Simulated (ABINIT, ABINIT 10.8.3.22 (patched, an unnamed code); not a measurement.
## CsCaH3 (Pm-3m): bands and cutoff in G0W0 with ABINIT

What does each rung of G0W0 on CsCaH3 (Pm-3m) cost, and what does it buy?

Main program and level: ABINIT 10.8.3.22 (patched build); LDA and many-body steps on it, plane waves.

### 1. Starting point

It takes space group Pm-3m (No. 221, cubic). The conventional cell has a = 4.621 Å, b = 4.621 Å, c = 4.621 Å, α = 90.00°, β = 90.00°, γ = 90.00°. Cs has 12 H at 3.27 Å nearest. Ca has 6 H at 2.31 Å nearest. Nearest to H lie 2 Ca at 2.31 Å and 8 H at 3.27 Å and 4 Cs at 3.27 Å. Farther neighbours are not listed.

The cell and positions are those that the Materials Project relaxed with its own functionals (PBE, PBE+U or r2SCAN), kept fixed. Spin-orbit coupling is left out unless a step names it.

### 2. Empty states on the mesh, 2×2×2 mesh, 187 bands

This step: ABINIT 10.8.3.22 (patched build); DFT, LDA, plane waves, norm-conserving pseudopotentials.

The sums over transitions need many empty states on a uniform mesh; this step solves for them.

Input file run.abi:

```
acell 3*1.0 Angstrom
rprim 
  4.621186000000 0.000000000000 0.000000000000
  0.000000000000 4.621186000000 0.000000000000
  0.000000000000 0.000000000000 4.621186000000
ntypat 3
znucl 55 20 1
natom 5
typat 1 2 3 3 3
xred 
  0.000000000000 0.000000000000 0.000000000000
  0.500000000000 0.500000000000 0.500000000000
  0.500000000000 0.000000000000 0.500000000000
  0.000000000000 0.500000000000 0.500000000000
  0.500000000000 0.500000000000 0.000000000000
pp_dirpath "pseudos"
pseudos "Cs.upf, Ca.upf, H.upf"
ecut 31
ngkpt 2 2 2
nshiftk 1
shiftk 0 0 0
kptopt 1
chksymbreak 0
iscf -2
irdden 1
istwfk *1
nband 187
nbdbuf 16
tolwfr 1e-09
nstep 60
prtvol 0
indata_prefix "in"
outdata_prefix "out"
tmpdata_prefix "tmp"
```

The run is started by

```sh
> abinit run.abi > log
```

Numbers of over 12 decimals in the logs are rounded to 6 here.

The program printed:

```text
.Version 10.8.3.22 of ABINIT. v10.8.2 released Aug 2026.

 Symmetries : space group Pm -3 m (#221); Bravais cP (primitive cubic)
[... echo of the input left out ...]
== DATASET  1 ==================================================================
-   mpi_nproc: 1, omp_nthreads: -1 (-1 if OMP is not activated)

--- !DatasetInfo
iteration_state: {dtset: 1, }
dimensions: {natom: 5, nkpt: 4, mband: 187, nsppol: 1, nspinor: 1, nspden: 1, mpw: 5520, }
cutoff_energies: {ecut:  31.0, pawecutdg:  -1.0, }
[...]
2.61526    2.63689    2.63689    2.63689    2.67934    2.67934    2.67934    2.70946
   2.70946    2.70946    2.71934    2.72122    2.72122    2.76267    2.76267    2.76267
   2.79721    2.79722    2.81691
 prteigrs : prtvol=0 or 1, do not print more k-points.

== END DATASET(S) ==============================================================
================================================================================

 -outvars: echo values of variables after computation  --------
            nband         187
             nkpt           4
          spgroup         221
 [... the other variables as echoed above ...]

 Calculation completed.
```

Elapsed: 2.3 min, on 1 MPI rank of Arm Neoverse V1, shared host; peak memory 0.15 GiB.

This step gave:

| Quantity | Value |
| --- | --- |
| gap | 2.810 eV |
| k of the valence top | 0.5, 0.5, 0 |
| k of the conduction bottom | 0.5, 0.5, 0 |
| least direct gap | 2.810 eV |
| k points computed | 4 |
| lowest point of the top converged band, above the valence top | 70.3599 eV |

On this mesh the gap is 2.810 eV.

The density comes from a self-consistent run that is not shown.

### 3. Screening, 2×2×2 mesh, 31 bands, screening to 62.6 eV

The RPA dielectric matrix is built and inverted for each q.

This step: RPA screening on LDA, plane waves, norm-conserving pseudopotentials.

run.abi, as its differences from that of step 2:

```diff
@@ -23,10 +23,11 @@
 chksymbreak 0
-iscf -2
-irdden 1
 istwfk *1
-nband 187
-nbdbuf 16
-tolwfr 1e-09
-nstep 60
-prtvol 0
+occopt 1
+irdwfk 1
+optdriver 3
+nband 31
+ecuteps 2.3
+inclvkb 2
+awtr 1
+symchi 1
 indata_prefix "in"
```

The run is started by

```sh
> abinit run.abi > log
```

The program printed:

```text
.Version 10.8.3.22 of ABINIT. v10.8.2 released Aug 2026.

 Symmetries : space group Pm -3 m (#221); Bravais cP (primitive cubic)
[... echo of the input left out ...]
== DATASET  1 ==================================================================
-   mpi_nproc: 1, omp_nthreads: -1 (-1 if OMP is not activated)

--- !DatasetInfo
iteration_state: {dtset: 1, }
dimensions: {natom: 5, nkpt: 4, mband: 31, nsppol: 1, nspinor: 1, nspden: 1, mpw: 5520, }
cutoff_energies: {ecut:  31.0, pawecutdg:  -1.0, }
electrons: {nelect:   2.20000000E+01, charge:   0.00000000E+00, occopt:   1.00000000E+00, tsmear:   1.00000000E-02, }

 SCREENING: Calculation of the susceptibility and dielectric matrices

 Based on a program developped by R.W. Godby, V. Olevano, G. Onida, and L. Reining.
 Incorporated in ABINIT by V. Olevano, G.-M. Rignanese, and M. Torrent.
.Using double precision arithmetic ; gwpc =  8

[... cell and pseudopotentials left out ...]
--------------------------------------------------------------------------------

 ==== K-mesh for the wavefunctions ====
 Number of points in the irreducible wedge :     4
[... list of points left out ...]
 Together with 48 symmetry operations and time-reversal symmetry
 yields     8 points in the full Brillouin Zone.

 ==== Q-mesh for the screening function ====
 Number of points in the irreducible wedge :     4
[... list of points left out ...]
 Together with 48 symmetry operations and time-reversal symmetry
 yields     8 points in the full Brillouin Zone.

 setmesh: FFT mesh size selected  =    27x   27x   27
          total number of points  =        19683

 vcoul_init : cutoff-mode = AUXILIARY_FUNCTION
 q-points for optical limit:   1
     1)      0.000010    0.000020    0.000030

- screening: taking advantage of time-reversal symmetry
- Maximum band index for partially occupied states nbvw = 11
- Remaining bands to be divided among processors   nbcw = 20
- Number of bands treated by each node ~20

 Number of electrons calculated from density =   22.0000; Expected =   22.0000
 average of density, n =  0.033034
 r_s =    1.9334
 omega_plasma =   17.5323 [eV]

 calculating chi0 at frequencies [eV] :
  1    0.000000E+00    0.000000E+00
  2    0.000000E+00    1.753228E+01

--------------------------------------------------------------------------------
  q-point number  1        q = ( 0.000000, 0.000000, 0.000000) [r.l.u.]
--------------------------------------------------------------------------------
[... chi0 elements left out ...]
 For q-point:  0.000010 0.000020 0.000030
  dielectric constant =   4.3212
  dielectric constant without local fields =   4.8428

  Average fulfillment of the sum rule on Im[epsilon] for q-point    1 :     37.20  [%]
[... wings left out ...]
  q-point number  2        q = ( 0.500000, 0.000000, 0.000000) [r.l.u.]
--------------------------------------------------------------------------------
[... chi0 elements left out ...]
  Average fulfillment of the sum rule on Im[epsilon] for q-point    2 :     54.51  [%]

 [... 2 further q-points ...]
```

It took 6.5 s on 1 MPI rank; peak memory 0.18 GiB.

Numbers from this step:

* ε∞ with local fields, on this mesh, along the program's q direction: 4.321
* the same without local fields: 4.843
* plasma frequency: 17.53 eV
* plane waves in the screening matrix: 93

Local fields lower ε∞ by 11 %. On a Γ-centred mesh this coarse the value itself is usually too large, while a short band sum pulls it down.

### 4. 31 bands, 62.6 eV

The self-energy is evaluated for the states that the input lists, and the levels follow from it, in one-shot runs by the linearised quasiparticle equation.

This step: G0W0 on LDA, plane waves, norm-conserving pseudopotentials.

run.abi, as its differences from that of step 3:

```diff
@@ -26,8 +26,17 @@
 irdwfk 1
-optdriver 3
+optdriver 4
 nband 31
+gwcalctyp 0
+ecutsigx 31
+symsigma 1
+nkptgw 2
+kptgw 
+  0.5000000000 0.5000000000 0.0000000000
+  0.0000000000 0.0000000000 0.0000000000
+bdgw 
+  10 14
+  10 14
 ecuteps 2.3
-inclvkb 2
-awtr 1
-symchi 1
+irdscr 1
+ppmodel 1
 indata_prefix "in"
```

The run is started by

```sh
> abinit run.abi > log
```

The program printed:

```text
.Version 10.8.3.22 of ABINIT. v10.8.2 released Aug 2026.

 Symmetries : space group Pm -3 m (#221); Bravais cP (primitive cubic)
[... echo of the input left out ...]
== DATASET  1 ==================================================================
-   mpi_nproc: 1, omp_nthreads: -1 (-1 if OMP is not activated)

--- !DatasetInfo
iteration_state: {dtset: 1, }
dimensions: {natom: 5, nkpt: 4, mband: 31, nsppol: 1, nspinor: 1, nspden: 1, mpw: 5520, }
cutoff_energies: {ecut:  31.0, pawecutdg:  -1.0, }
electrons: {nelect:   2.20000000E+01, charge:   0.00000000E+00, occopt:   1.00000000E+00, tsmear:   1.00000000E-02, }

 SIGMA: Calculation of the GW corrections

 Based on a program developped by R.W. Godby, V. Olevano, G. Onida, and L. Reining.
 Incorporated in ABINIT by V. Olevano, G.-M. Rignanese, and M. Torrent.
.Using double precision arithmetic ; gwpc =  8

[... cell and pseudopotentials left out ...]
--------------------------------------------------------------------------------

 ==== K-mesh for the wavefunctions ====
 Number of points in the irreducible wedge :     4
[... list of points left out ...]
 Together with 48 symmetry operations and time-reversal symmetry
 yields     8 points in the full Brillouin Zone.

 ==== Q-mesh for screening function ====
 Number of points in the irreducible wedge :     4
[... list of points left out ...]
 Together with 48 symmetry operations and time-reversal symmetry
 yields     8 points in the full Brillouin Zone.

 vcoul_init : cutoff-mode = AUXILIARY_FUNCTION
 q-points for optical limit:   1
     1)      0.000010    0.000020    0.000030
 setmesh: FFT mesh size selected  =    45x   45x   45
          total number of points  =        91125

 Number of electrons calculated from density =   22.0000; Expected =   22.0000
 average of density, n =  0.033034
 r_s =    1.9334
 omega_plasma =   17.5323 [eV]

 === KS Band Gaps ===
  >>>> For spin  1
   Minimum direct gap =   2.8099 [eV], located at k-point      :   0.5000  0.5000  0.0000
   Fundamental gap    =   2.8099 [eV], Top of valence bands at :   0.5000  0.5000  0.0000
                                       Bottom of conduction at :   0.5000  0.5000  0.0000
 SIGMA fundamental parameters:
 PLASMON POLE MODEL  1
 number of plane-waves for SigmaX                 5449
 number of plane-waves for SigmaC and W             93
 number of plane-waves for wavefunctions          5449
 number of bands                                    31
 number of independent spin polarizations            1
 number of spinorial components                      1
 number of k-points in IBZ                           4
 number of q-points in IBZ                           4
 number of symmetry operations                      48
 number of k-points in BZ                            8
 number of q-points in BZ                            8
 number of frequencies for dSigma/dE                 9
 frequency step for dSigma/dE [eV]                0.25
 number of omega for Sigma on real axis              0
 max omega for Sigma on real axis  [eV]           0.00
 zcut for avoiding poles [eV]                     0.10

 EPSILON^-1 parameters (SCR file):
 dimension of the eps^-1 matrix on file             93
 dimension of the eps^-1 matrix used                93
 number of plane-waves for wavefunctions          5449
 number of bands                                    31
 number of q-points in IBZ                           4
 number of frequencies                               2
 number of real frequencies                          1
 number of imag frequencies                          1

 matrix elements of self-energy operator (all in [eV])

 Perturbative Calculation

--- !SelfEnergy_ee
iteration_state: {dtset: 1, }
kpoint     : [   0.500,    0.500,    0.000, ]
spin       : 1
KS_gap     :    2.810
QP_gap     :    5.020
Delta_QP_KS:    2.210
data: !SigmaeeData |
     Band     E0 <VxcDFT>   SigX SigC(E0)      Z dSigC/dE  Sig(E)    E-E0       E
       10   1.393 -10.765 -14.152   2.859   0.787  -0.271 -11.181  -0.415   0.978
       11   1.393 -10.765 -14.152   2.859   0.787  -0.271 -11.181  -0.415   0.978
       12   4.203  -8.802  -3.896  -2.740   0.829  -0.207  -7.007   1.795   5.998
       13   5.627 -10.663  -4.769  -3.062   0.816  -0.225  -8.351   2.312   7.939
       14   5.627 -10.663  -4.769  -3.062   0.816  -0.225  -8.351   2.312   7.939

--- !SelfEnergy_ee
iteration_state: {dtset: 1, }
kpoint     : [   0.000,    0.000,    0.000, ]
spin       : 1
KS_gap     :    6.031
QP_gap     :    9.106
Delta_QP_KS:    3.074
data: !SigmaeeData |
     Band     E0 <VxcDFT>   SigX SigC(E0)      Z dSigC/dE  Sig(E)    E-E0       E
       10   0.726 -10.488 -13.531   2.720   0.775  -0.290 -10.739  -0.250   0.475
       11   0.726 -10.488 -13.531   2.720   0.775  -0.290 -10.739  -0.250   0.475
       12   6.757 -12.781  -5.761  -3.473   0.796  -0.256  -9.957   2.824   9.581
       13   6.757 -12.781  -5.761  -3.473   0.796  -0.256  -9.957   2.824   9.581
       14   6.757 -12.781  -5.761  -3.473   0.796  -0.256  -9.957   2.824   9.581

== END DATASET(S) ==============================================================
================================================================================

 -outvars: echo values of variables after computation  --------
           etotal      0.0000000000E+00
            nband          31
             nkpt           4
          spgroup         221
 [... the other variables as echoed above ...]

 Calculation completed.
```

Run time: 4.5 s. Hardware: 1 MPI rank; peak memory 0.19 GiB.

This step gave:

| Quantity | Value |
| --- | --- |
| G0W0 gap on the points computed | 5.020 eV |
| starting gap on the mesh | 2.810 eV |
| k of the valence top | 0.5, 0.5, 0 |
| k of the conduction bottom | 0.5, 0.5, 0 |
| Z at the valence top | 0.787 |
| Z at the conduction bottom | 0.829 |
| least direct G0W0 gap on the computed points | 5.020 eV |

The gap on the mesh goes from 2.81 eV to 5.02 eV, a correction of +2.21 eV.

### 5. Screening, 2×2×2 mesh, 76 bands, screening to 114.3 eV

This step: RPA screening on LDA, plane waves, norm-conserving pseudopotentials.

run.abi, as its differences from that of step 4:

```diff
@@ -26,17 +26,8 @@
 irdwfk 1
-optdriver 4
-nband 31
-gwcalctyp 0
-ecutsigx 31
-symsigma 1
-nkptgw 2
-kptgw 
-  0.5000000000 0.5000000000 0.0000000000
-  0.0000000000 0.0000000000 0.0000000000
-bdgw 
-  10 14
-  10 14
-ecuteps 2.3
-irdscr 1
-ppmodel 1
+optdriver 3
+nband 76
+ecuteps 4.2
+inclvkb 2
+awtr 1
+symchi 1
 indata_prefix "in"
```

The run is started by

```sh
> abinit run.abi > log
```

The program printed:

```text
.Version 10.8.3.22 of ABINIT. v10.8.2 released Aug 2026.

 Symmetries : space group Pm -3 m (#221); Bravais cP (primitive cubic)
[... echo of the input left out ...]
== DATASET  1 ==================================================================
-   mpi_nproc: 1, omp_nthreads: -1 (-1 if OMP is not activated)

--- !DatasetInfo
iteration_state: {dtset: 1, }
dimensions: {natom: 5, nkpt: 4, mband: 76, nsppol: 1, nspinor: 1, nspden: 1, mpw: 5520, }
cutoff_energies: {ecut:  31.0, pawecutdg:  -1.0, }
electrons: {nelect:   2.20000000E+01, charge:   0.00000000E+00, occopt:   1.00000000E+00, tsmear:   1.00000000E-02, }

 SCREENING: Calculation of the susceptibility and dielectric matrices

 Based on a program developped by R.W. Godby, V. Olevano, G. Onida, and L. Reining.
 Incorporated in ABINIT by V. Olevano, G.-M. Rignanese, and M. Torrent.
.Using double precision arithmetic ; gwpc =  8

[... cell and pseudopotentials left out ...]
--------------------------------------------------------------------------------

 ==== K-mesh for the wavefunctions ====
 Number of points in the irreducible wedge :     4
[... list of points left out ...]
 Together with 48 symmetry operations and time-reversal symmetry
 yields     8 points in the full Brillouin Zone.

 ==== Q-mesh for the screening function ====
 Number of points in the irreducible wedge :     4
[... list of points left out ...]
 Together with 48 symmetry operations and time-reversal symmetry
 yields     8 points in the full Brillouin Zone.

 setmesh: FFT mesh size selected  =    30x   30x   30
          total number of points  =        27000

 vcoul_init : cutoff-mode = AUXILIARY_FUNCTION
 q-points for optical limit:   1
     1)      0.000010    0.000020    0.000030

- screening: taking advantage of time-reversal symmetry
- Maximum band index for partially occupied states nbvw = 11
- Remaining bands to be divided among processors   nbcw = 65
- Number of bands treated by each node ~65

 Number of electrons calculated from density =   22.0000; Expected =   22.0000
 average of density, n =  0.033034
 r_s =    1.9334
 omega_plasma =   17.5323 [eV]

 calculating chi0 at frequencies [eV] :
  1    0.000000E+00    0.000000E+00
  2    0.000000E+00    1.753228E+01

--------------------------------------------------------------------------------
  q-point number  1        q = ( 0.000000, 0.000000, 0.000000) [r.l.u.]
--------------------------------------------------------------------------------
[... chi0 elements left out ...]
 For q-point:  0.000010 0.000020 0.000030
  dielectric constant =   4.3346
  dielectric constant without local fields =   4.8923

  Average fulfillment of the sum rule on Im[epsilon] for q-point    1 :     65.34  [%]
[... wings left out ...]
  q-point number  2        q = ( 0.500000, 0.000000, 0.000000) [r.l.u.]
--------------------------------------------------------------------------------
[... chi0 elements left out ...]
  Average fulfillment of the sum rule on Im[epsilon] for q-point    2 :     74.71  [%]

 [... 2 further q-points ...]
```

It took 17 s on 1 MPI rank; peak memory 0.27 GiB.

This step gave:

- ε∞ with local fields, on this mesh, along the program's q direction: 4.335
- the same without local fields: 4.892
- plasma frequency: 17.53 eV
- plane waves in the screening matrix: 257

[end of part 1 of 2]

[Paths, hosts, dates, memory and timing lines, banners, echoed tables and standing remarks are left out of the program output.]

[Logs are printed without paths, hosts, clocks, repeated set-up lines and the standing remarks that a program may print on its own settings, such as how far it seeks lower states.]

[Runs of the session that timed out or met a known fault of the program may be left out.]

[Hosts, paths, dates, database ids (printed as entryN), source tags and the programs' standing remarks are cut or masked in the printed files.]

[G0W0 gaps are taken among the corrected bands and points alone; a level outside them can change the order at an edge.]

[Where the unnamed code stands beside ABINIT at settings called matched, ABINIT's density can come from a denser mesh and the files from another edition; pairs whose starting gaps differed by over 0.03 eV were left out, so agreement reads better than it is.]
